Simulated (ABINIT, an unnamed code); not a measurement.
# How the form of the self-energy moves the gap of AlP (F-43m), part 2 of 2

How much does the gap of AlP (F-43m) depend on the approximation to the self-energy?

ABINIT 10.8.3; PBE and many-body steps on it, plane waves. Known limits of the many-body steps: not at the basis limit.

So far. Step 3 (Screening, 6×6×6 mesh, 307 bands, screening to 283 eV): Local fields lower ε∞ by 13 %. Step 4 (G0W0, Godby-Needs plasmon pole): The gap on the mesh goes from 1.59 eV to 2.42 eV, a correction of +0.84 eV.

**5. G0W0, Hybertsen-Louie plasmon pole**

Level of this step: G0W0 on PBE, plane waves, norm-conserving pseudopotentials (ABINIT).

run.abi

```
acell 3*1.0 Angstrom
rprim 
  -0.000000000000 2.736483713000 2.736483713000
  2.736483713000 -0.000000000000 2.736483713000
  2.736483713000 2.736483713000 -0.000000000000
ntypat 2
znucl 13 15
natom 2
typat 1 2
xred 
  0.000000000000 0.000000000000 0.000000000000
  0.750000000000 0.750000000000 0.750000000000
pp_dirpath "pseudos"
pseudos "Al.upf, P.upf"
ecut 18
ngkpt 6 6 6
nshiftk 1
shiftk 0 0 0
kptopt 1
chksymbreak 0
istwfk *1
occopt 1
irdwfk 1
optdriver 4
nband 307
gwcalctyp 0
ecutsigx 18
symsigma 1
nkptgw 2
kptgw 
  0.0000000000 0.0000000000 0.0000000000
  0.5000000000 0.5000000000 0.0000000000
bdgw 
  2 8
  3 6
ecuteps 10.4
irdscr 1
ppmodel 2
indata_prefix "in"
outdata_prefix "out"
tmpdata_prefix "tmp"
```

Started as:

```sh
$ OMP_NUM_THREADS=1 mpirun -n 8 abinit run.abi > log
```

What it wrote:

```text
.Version 10.8.3 of ABINIT. v10.8.2 released Aug 2026.

 Symmetries : space group F-4 3 m (#216); Bravais cF (face-center cubic)
[... echo of the input left out ...]
== DATASET  1 ==================================================================
-   mpi_nproc: 8, omp_nthreads: 1 (-1 if OMP is not activated)

--- !DatasetInfo
iteration_state: {dtset: 1, }
dimensions: {natom: 2, nkpt: 16, mband: 307, nsppol: 1, nspinor: 1, nspden: 1, mpw: 1018, }
cutoff_energies: {ecut:  18.0, pawecutdg:  -1.0, }
electrons: {nelect:   8.00000000E+00, charge:   0.00000000E+00, occopt:   1.00000000E+00, tsmear:   1.00000000E-02, }

 SIGMA: Calculation of the GW corrections

 Based on a program developped by R.W. Godby, V. Olevano, G. Onida, and L. Reining.
 Incorporated in ABINIT by V. Olevano, G.-M. Rignanese, and M. Torrent.
.Using double precision arithmetic ; gwpc =  8

[... cell and pseudopotentials left out ...]
--------------------------------------------------------------------------------

 ==== K-mesh for the wavefunctions ====
 Number of points in the irreducible wedge :    16
[... list of points left out ...]
 Together with 24 symmetry operations and time-reversal symmetry
 yields   216 points in the full Brillouin Zone.

 ==== Q-mesh for screening function ====
 Number of points in the irreducible wedge :    16
[... list of points left out ...]
 Together with 24 symmetry operations and time-reversal symmetry
 yields   216 points in the full Brillouin Zone.

 vcoul_init : cutoff-mode = AUXILIARY_FUNCTION
 q-points for optical limit:   1
     1)      0.000010    0.000020    0.000030
 setmesh: FFT mesh size selected  =    27x   27x   27
          total number of points  =        19683

 Number of electrons calculated from density =    8.0000; Expected =    8.0000
[...]
number of omega for Sigma on real axis              0
 max omega for Sigma on real axis  [eV]           0.00
 zcut for avoiding poles [eV]                     0.10

 EPSILON^-1 parameters (SCR file):
 dimension of the eps^-1 matrix on file            459
 dimension of the eps^-1 matrix used               459
 number of plane-waves for wavefunctions           965
 number of bands                                   307
 number of q-points in IBZ                          16
 number of frequencies                               2
 number of real frequencies                          1
 number of imag frequencies                          1

 matrix elements of self-energy operator (all in [eV])

 Perturbative Calculation

--- !SelfEnergy_ee
iteration_state: {dtset: 1, }
kpoint     : [   0.000,    0.000,    0.000, ]
spin       : 1
KS_gap     :    3.223
QP_gap     :    4.221
Delta_QP_KS:    0.998
data: !SigmaeeData |
     Band     E0 <VxcDFT>   SigX SigC(E0)      Z dSigC/dE  Sig(E)    E-E0       E
        2   3.774 -11.875 -14.037   0.646   0.785  -0.273 -13.065  -1.190   2.584
        3   3.774 -11.875 -14.037   0.646   0.785  -0.273 -13.065  -1.190   2.584
        4   3.774 -11.875 -14.037   0.646   0.785  -0.273 -13.065  -1.190   2.584
[...]
--- !SelfEnergy_ee
iteration_state: {dtset: 1, }
kpoint     : [   0.500,    0.500,    0.000, ]
spin       : 1
KS_gap     :    3.678
QP_gap     :    4.734
Delta_QP_KS:    1.056
data: !SigmaeeData |
     Band     E0 <VxcDFT>   SigX SigC(E0)      Z dSigC/dE  Sig(E)    E-E0       E
[...]
5   5.362  -8.272  -4.607  -3.933   0.810  -0.234  -8.489  -0.217   5.145
        6   6.246  -8.990  -5.063  -4.080   0.806  -0.240  -9.113  -0.124   6.122

== END DATASET(S) ==============================================================
================================================================================

 -outvars: echo values of variables after computation  --------
           etotal      0.0000000000E+00
            nband         307
             nkpt          16
          spgroup         216
 [... the other variables as echoed above ...]

 Calculation completed.
```

Numbers from this step:

- G0W0 gap on the points computed: 2.561 eV
- starting gap on the mesh: 1.587 eV
- k of the valence top: 0, 0, 0
- k of the conduction bottom: 0.5, 0.5, 0
- Z at the valence top: 0.785
- Z at the conduction bottom: 0.81
- least direct G0W0 gap on the computed points: 4.221 eV

Against G0W0 in ABINIT (6×6×6 mesh, 307 bands, screening to 283 eV, Godby-Needs plasmon pole), the gap moves by +0.136 eV.

**6. G0W0, von der Linden-Horsch plasmon pole**

run.abi, as its differences from that of step 5:

```diff
@@ -37,3 +37,3 @@
 irdscr 1
-ppmodel 2
+ppmodel 3
 indata_prefix "in"
```

What it wrote:

```text
.Version 10.8.3 of ABINIT. v10.8.2 released Aug 2026.

 Symmetries : space group F-4 3 m (#216); Bravais cF (face-center cubic)
[... echo of the input left out ...]
== DATASET  1 ==================================================================
-   mpi_nproc: 8, omp_nthreads: 1 (-1 if OMP is not activated)

--- !DatasetInfo
iteration_state: {dtset: 1, }
dimensions: {natom: 2, nkpt: 16, mband: 307, nsppol: 1, nspinor: 1, nspden: 1, mpw: 1018, }
cutoff_energies: {ecut:  18.0, pawecutdg:  -1.0, }
[...]
Band     E0 <VxcDFT>   SigX SigC(E0)      Z dSigC/dE  Sig(E)    E-E0       E
[...]
5   5.362  -8.272  -4.607  -4.070   0.821  -0.218  -8.604  -0.332   5.030
        6   6.246  -8.990  -5.063  -4.192   0.817  -0.224  -9.207  -0.217   6.029

== END DATASET(S) ==============================================================
================================================================================

 -outvars: echo values of variables after computation  --------
           etotal      0.0000000000E+00
            nband         307
             nkpt          16
          spgroup         216
 [... the other variables as echoed above ...]

 Calculation completed.
```

This step gave:

```
G0W0 gap on the points computed              : 2.424 eV
starting gap on the mesh                     : 1.587 eV
k of the valence top                         : 0, 0, 0
k of the conduction bottom                   : 0.5, 0.5, 0
least direct G0W0 gap on the computed points : 4.167 eV
```

Against G0W0 in ABINIT (6×6×6 mesh, 307 bands, screening to 283 eV, Godby-Needs plasmon pole), the gap moves by −0.001 eV.

**7. One-shot Hartree-Fock**

This step: one-shot Hartree-Fock on PBE, plane waves, norm-conserving pseudopotentials.

run.abi, as its differences from that of step 6:

```diff
@@ -24,4 +24,4 @@
 optdriver 4
-nband 307
-gwcalctyp 0
+nband 8
+gwcalctyp 5
 ecutsigx 18
@@ -35,5 +35,4 @@
   3 6
-ecuteps 10.4
-irdscr 1
-ppmodel 3
+ixc_sigma 40
+fftgw 31
 indata_prefix "in"
```

Started as:

```sh
$ OMP_NUM_THREADS=2 mpirun -n 4 abinit run.abi > log
```

What it wrote:

```text
.Version 10.8.3 of ABINIT. v10.8.2 released Aug 2026.

 Symmetries : space group F-4 3 m (#216); Bravais cF (face-center cubic)
[... echo of the input left out ...]
== DATASET  1 ==================================================================
-   mpi_nproc: 4, omp_nthreads: 2 (-1 if OMP is not activated)

--- !DatasetInfo
iteration_state: {dtset: 1, }
dimensions: {natom: 2, nkpt: 16, mband: 8, nsppol: 1, nspinor: 1, nspden: 1, mpw: 1018, }
cutoff_energies: {ecut:  18.0, pawecutdg:  -1.0, }
[...]
Band     E0 <VxcDFT>   SigX SigC(E0)      Z dSigC/dE  Sig(E)    E-E0       E
[...]
5   5.362  -8.272  -4.607   0.000   1.000   0.000  -4.607   3.665   9.027
        6   6.246  -8.990  -5.063   0.000   1.000   0.000  -5.063   3.926  10.172

== END DATASET(S) ==============================================================
================================================================================

 -outvars: echo values of variables after computation  --------
           etotal      0.0000000000E+00
            nband           8
             nkpt          16
          spgroup         216
 [... the other variables as echoed above ...]

 Calculation completed.
```

Numbers from this step:

* quasiparticle gap on the points computed: 7.415 eV
* starting gap on the mesh: 1.587 eV
* k of the valence top: 0, 0, 0
* k of the conduction bottom: 0.5, 0.5, 0
* least direct quasiparticle gap on the computed points: 9.766 eV

Against G0W0 in ABINIT (6×6×6 mesh, 307 bands, screening to 283 eV, Godby-Needs plasmon pole), the gap moves by +4.990 eV.

**8. The runs together**

| run | mesh | bands | screening cutoff (eV) | DFT gap (eV) | gap on the mesh (eV) | direct (eV) | ε∞ used |
| --- | --- | --- | --- | --- | --- | --- | --- |
| G0W0, Godby-Needs plasmon pole | 6×6×6 | 307 | 283 | 1.587 | 2.425 | 4.134 | 8.33 |
| G0W0, Hybertsen-Louie plasmon pole | 6×6×6 | 307 | 283 | 1.587 | 2.561 | 4.221 | 8.33 |
| G0W0, von der Linden-Horsch plasmon pole | 6×6×6 | 307 | 283 | 1.587 | 2.424 | 4.167 | 8.33 |
| one-shot Hartree-Fock | 6×6×6 | - | - | 1.587 | 7.415 | 9.766 | - |

**9. Summary of results**

```json
{
  "G0W0, Godby-Needs plasmon pole": "2.425 eV",
  "G0W0, Hybertsen-Louie plasmon pole": "2.561 eV",
  "G0W0, von der Linden-Horsch plasmon pole": "2.424 eV",
  "one-shot Hartree-Fock": "7.415 eV",
  "known limits": "not at the basis limit"
}
```

What this shows: G0W0, Hybertsen-Louie plasmon pole: +0.136 eV against G0W0, Godby-Needs plasmon pole. G0W0, von der Linden-Horsch plasmon pole: no change against G0W0, Godby-Needs plasmon pole. One-shot Hartree-Fock: +4.990 eV against G0W0, Godby-Needs plasmon pole. Bare exchange alone opens the gap to 7.41 eV; against G0W0, correlation takes back 4.99 eV. Bands and cutoff are finite, so the gap is not at the basis limit. The miss can reach some tenths of an eV and take either sign; the mesh is an error of its own. In the G0W0 runs levels were corrected at 2 k points alone, so a gap called «on the mesh» is the least over those, and an edge elsewhere would be missed.

[Paths, hosts, dates, memory and timing lines, banners, echoed tables and standing remarks are left out of the program output.]

[Logs are printed without paths, hosts, clocks, repeated set-up lines and the standing remarks that a program may print on its own settings, such as how far it seeks lower states.]

[Runs of the session that timed out or met a known fault of the program may be left out.]

[Hosts, paths, dates, database ids (printed as entryN), source tags and the programs' standing remarks are cut or masked in the printed files.]

[G0W0 gaps are taken among the corrected bands and points alone; a level outside them can change the order at an edge.]

[Where the unnamed code stands beside ABINIT at settings called matched, ABINIT's density can come from a denser mesh and the files from another edition; pairs whose starting gaps differed by over 0.03 eV were left out, so agreement reads better than it is.]
